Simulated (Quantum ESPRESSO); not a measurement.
# LiVS2 with spin–orbit coupling along several axes, part 2 of 2

Which axis do the moments of LiVS2 prefer, and by how much?

Quantum ESPRESSO 7.5; PBEsol; plane waves with PseudoDojo 0.4.1 SR PBEsol standard potentials, then spin–orbit coupling on the fully relativistic files of the same set.

So far: Collinear run on scalar-relativistic files; One pass along [001] on 5×5×2; One pass along [100] on 5×5×2; One pass along [210] on 5×5×2; One pass along [001] on 8×8×4; One pass along [100] on 8×8×4.

### Step 8. One pass along [210] on 8×8×4

Level of this step: PBEsol; plane waves with PseudoDojo 0.4 FR PBEsol standard potentials, spin-orbit coupling in one pass at the collinear potential (force theorem) (Quantum ESPRESSO).

The input, pass.in:

```
&CONTROL
  calculation = 'nscf'
  prefix = 'pwscf'
  outdir = './tmp'
  pseudo_dir = './pseudo_fr'
  disk_io = 'nowf'
/
&SYSTEM
  ibrav = 0
  celldm(1) = 8
  nat = 4
  ntyp = 3
  ecutwfc = 84
  nbnd = 44
  occupations = 'smearing'
  smearing = 'fd'
  degauss = 0.00734986
  noncolin = .true.
  lspinorb = .true.
  lforcet = .true.
  starting_magnetization(1) = 0
  angle1(1) = 90
  angle2(1) = 30
  starting_magnetization(2) = 0.1538
  angle1(2) = 90
  angle2(2) = 30
  starting_magnetization(3) = 0
  angle1(3) = 90
  angle2(3) = 30
/
&ELECTRONS
  conv_thr = 8d-11
  electron_maxstep = 150
  mixing_beta = 0.3
  startingpot = 'file'
  startingwfc = 'random'
  diago_thr_init = 1d-09
  diago_full_acc = .true.
/
ATOMIC_SPECIES
Li      6.9400 Li.upf
V      50.9415 V.upf
S      32.0600 S.upf
CELL_PARAMETERS alat
   0.7984801523841    0.0000000000000    0.0000000000000
  -0.3992400761920    0.6915040963793    0.0000000000000
   0.0000000000000    0.0000000000000    1.4499159906957
ATOMIC_POSITIONS crystal
Li      0.0000000000    0.0000000000    0.5000000000
V       0.0000000000    0.0000000000    0.0000000000
S       0.3333333333    0.6666666667    0.2350000000
S       0.6666666667    0.3333333333    0.7650000000
K_POINTS automatic
8 8 4 0 0 0
```

On the command line:

```
$ OMP_NUM_THREADS=1 mpirun -n 4 pw.x -nk 4 -in pass.in > pass.out
```

Numbers of over 12 decimals in the logs are rounded to 6 here.

What it wrote:

```text
     [... lines left out ...]
Program PWSCF v.7.5 starts
     [... lines left out ...]
     number of atoms/cell      =            4
     [... lines left out ...]
     number of electrons       =        28.00
     number of Kohn-Sham states=           44
     kinetic-energy cutoff     =      84.0000  Ry
     charge density cutoff     =     336.0000  Ry
     [... lines left out ...]
     Noncollinear calculation with spin-orbit
     [... lines left out ...]
      4 Sym. Ops., with inversion, found
     [... lines left out ...]
     number of k points=    78  Fermi-Dirac smearing, width (Ry)=  0.0073
     [... lines left out ...]
Spin angles Theta, Phi (degree) =  90.0000 30.0000
     [... lines left out ...]
 eband, Ef (eV) =   -296.688720        9.037162
     [... lines left out ...]
     the Fermi energy is     9.0372 ev
     (compare with:     9.0285 eV, computed in scf)
```

Elapsed: 1.9 min, on 4 MPI ranks of Intel Xeon 6975P-C (Granite Rapids), shared host; peak memory 0.5 GiB; 7.7 min of CPU time.

### Step 9. One pass along [001] on 12×12×6

pass.in: that of step 8 with these lines changed.

```diff
@@ -21,10 +21,10 @@
   starting_magnetization(1) = 0
-  angle1(1) = 90
-  angle2(1) = 30
+  angle1(1) = 0
+  angle2(1) = 0
   starting_magnetization(2) = 0.1538
-  angle1(2) = 90
-  angle2(2) = 30
+  angle1(2) = 0
+  angle2(2) = 0
   starting_magnetization(3) = 0
-  angle1(3) = 90
-  angle2(3) = 30
+  angle1(3) = 0
+  angle2(3) = 0
 /
@@ -53,2 +53,2 @@
 K_POINTS automatic
-8 8 4 0 0 0
+12 12 6 0 0 0
```

What it wrote:

```text
     [... lines left out ...]
Program PWSCF v.7.5 starts
     [... lines left out ...]
     number of atoms/cell      =            4
     [... lines left out ...]
     number of electrons       =        28.00
     number of Kohn-Sham states=           44
     kinetic-energy cutoff     =      84.0000  Ry
     charge density cutoff     =     336.0000  Ry
     [... lines left out ...]
     Noncollinear calculation with spin-orbit
     [... lines left out ...]
     12 Sym. Ops., with inversion, found
     [... lines left out ...]
     number of k points=   100  Fermi-Dirac smearing, width (Ry)=  0.0073
     [... lines left out ...]
Spin angles Theta, Phi (degree) =   0.0000  0.0000
     [... lines left out ...]
     the Fermi energy is     9.0371 ev
     (compare with:     9.0285 eV, computed in scf)
```

Elapsed: 2.5 min, on 4 MPI ranks; peak memory 0.5 GiB.

### Step 10. One pass along [100] on 12×12×6

pass.in: that of step 9 with these lines changed.

```diff
@@ -21,9 +21,9 @@
   starting_magnetization(1) = 0
-  angle1(1) = 0
+  angle1(1) = 90
   angle2(1) = 0
   starting_magnetization(2) = 0.1538
-  angle1(2) = 0
+  angle1(2) = 90
   angle2(2) = 0
   starting_magnetization(3) = 0
-  angle1(3) = 0
+  angle1(3) = 90
   angle2(3) = 0
```

What it wrote:

```text
     [... lines left out ...]
Program PWSCF v.7.5 starts
     [... lines left out ...]
     number of atoms/cell      =            4
     [... lines left out ...]
     number of electrons       =        28.00
     number of Kohn-Sham states=           44
     kinetic-energy cutoff     =      84.0000  Ry
     charge density cutoff     =     336.0000  Ry
     [... lines left out ...]
     Noncollinear calculation with spin-orbit
     [... lines left out ...]
      4 Sym. Ops., with inversion, found
     [... lines left out ...]
     number of k points=   242  Fermi-Dirac smearing, width (Ry)=  0.0073
     [... lines left out ...]
Spin angles Theta, Phi (degree) =  90.0000  0.0000
     [... lines left out ...]
     the Fermi energy is     9.0372 ev
     (compare with:     9.0285 eV, computed in scf)
```

The job ended after 5.9 min (4 MPI ranks; peak memory 0.5 GiB; 23 min of CPU time).

### Step 11. One pass along [210] on 12×12×6

pass.in: that of step 10 with these lines changed.

```diff
@@ -22,9 +22,9 @@
   angle1(1) = 90
-  angle2(1) = 0
+  angle2(1) = 30
   starting_magnetization(2) = 0.1538
   angle1(2) = 90
-  angle2(2) = 0
+  angle2(2) = 30
   starting_magnetization(3) = 0
   angle1(3) = 90
-  angle2(3) = 0
+  angle2(3) = 30
 /
```

What it wrote:

```text
     [... lines left out ...]
Program PWSCF v.7.5 starts
     [... lines left out ...]
     number of atoms/cell      =            4
     [... lines left out ...]
     number of electrons       =        28.00
     number of Kohn-Sham states=           44
     kinetic-energy cutoff     =      84.0000  Ry
     charge density cutoff     =     336.0000  Ry
     [... lines left out ...]
     Noncollinear calculation with spin-orbit
     [... lines left out ...]
      4 Sym. Ops., with inversion, found
     [... lines left out ...]
     number of k points=   242  Fermi-Dirac smearing, width (Ry)=  0.0073
     [... lines left out ...]
Spin angles Theta, Phi (degree) =  90.0000 30.0000
     [... lines left out ...]
     the Fermi energy is     9.0372 ev
     (compare with:     9.0285 eV, computed in scf)
```

It took 6 min on 4 MPI ranks; peak memory 0.5 GiB.

### Step 12. The smearing term

The sum of energies times occupations is what pw.x prints as eband (for fewer than 100 k points). With Fermi–Dirac smearing the quantity to compare holds −TS as well, computed here from the energies and weights in the run's XML file (meV a cell, from the first axis, mesh 12×12×6):

```tsv
axis	plain sum	−TS	free energy
[001]	0.0000	0.0000	0.0000
[100]	0.2883	-0.1108	0.1775
[210]	0.2883	-0.1108	0.1775
```

### Step 13. The axes together

A pass yields neither state nor moment: for the force theorem these columns are the collinear run's. Anisotropy, by row:

```tsv
way	mesh	axis	state	energy less the first axis' (meV a primitive cell)	largest spin moment (μB)	CPU time (s)
force theorem	5x5x2	[001]	ferromagnetic	0	1.467	67.69
force theorem	5x5x2	[100]	ferromagnetic	0.1882	1.467	113.3
force theorem	5x5x2	[210]	ferromagnetic	0.1882	1.467	113.1
force theorem	8x8x4	[001]	ferromagnetic	0	1.467	217.6
force theorem	8x8x4	[100]	ferromagnetic	0.1801	1.467	473.7
force theorem	8x8x4	[210]	ferromagnetic	0.1801	1.467	462
force theorem	12x12x6	[001]	ferromagnetic	0	1.467	587.9
force theorem	12x12x6	[100]	ferromagnetic	0.1775	1.467	1406
force theorem	12x12x6	[210]	ferromagnetic	0.1775	1.467	1429
```

### Step 14. Summary of results

```yaml
state: ferromagnetic
largest_spin_moment: 1.47 μB
easy_axis_of_those_tried_on_this_mesh: [001]
energy_along_100_less_001_force_theorem: 0.177 meV a primitive cell, 0.47 MJ/m³
```

On 12×12×6, leaving out the smearing term would shift a difference by 0.11 meV, against 0.18 meV for the largest. On this mesh the moments prefer [001] among the axes tried. By the force theorem the difference for the second axis goes 0.19 meV on 5×5×2, 0.18 meV on 8×8×4 and 0.18 meV on 12×12×6, settled within a tenth between the last two meshes. Shape anisotropy is not included. The moments were started parallel in the primitive cell; if the crystal orders otherwise, its anisotropy is another. Energies are free energies at an electronic temperature of 1160 K, which lowers moments and differences where the moments are itinerant. No Hubbard term acts here. In such compounds local and semilocal functionals without one often delocalise the d electrons, and can shrink or lose moments and miss the size, sign and order of the couplings.

[Logs and program files are shortened in this print: banners, set-up blocks, solver, clock and traceback lines can be left out without a mark of their own.]

[Logs are printed without paths, hosts, clocks, repeated set-up lines and the standing remarks that a program may print on its own settings, such as how far it seeks lower states.]

[Hosts, paths, dates, database ids (printed as entryN), source tags and the programs' standing remarks are cut or masked in the printed files.]

[Where a cell is said to come from a database of computed structures, the database is the Materials Project.]
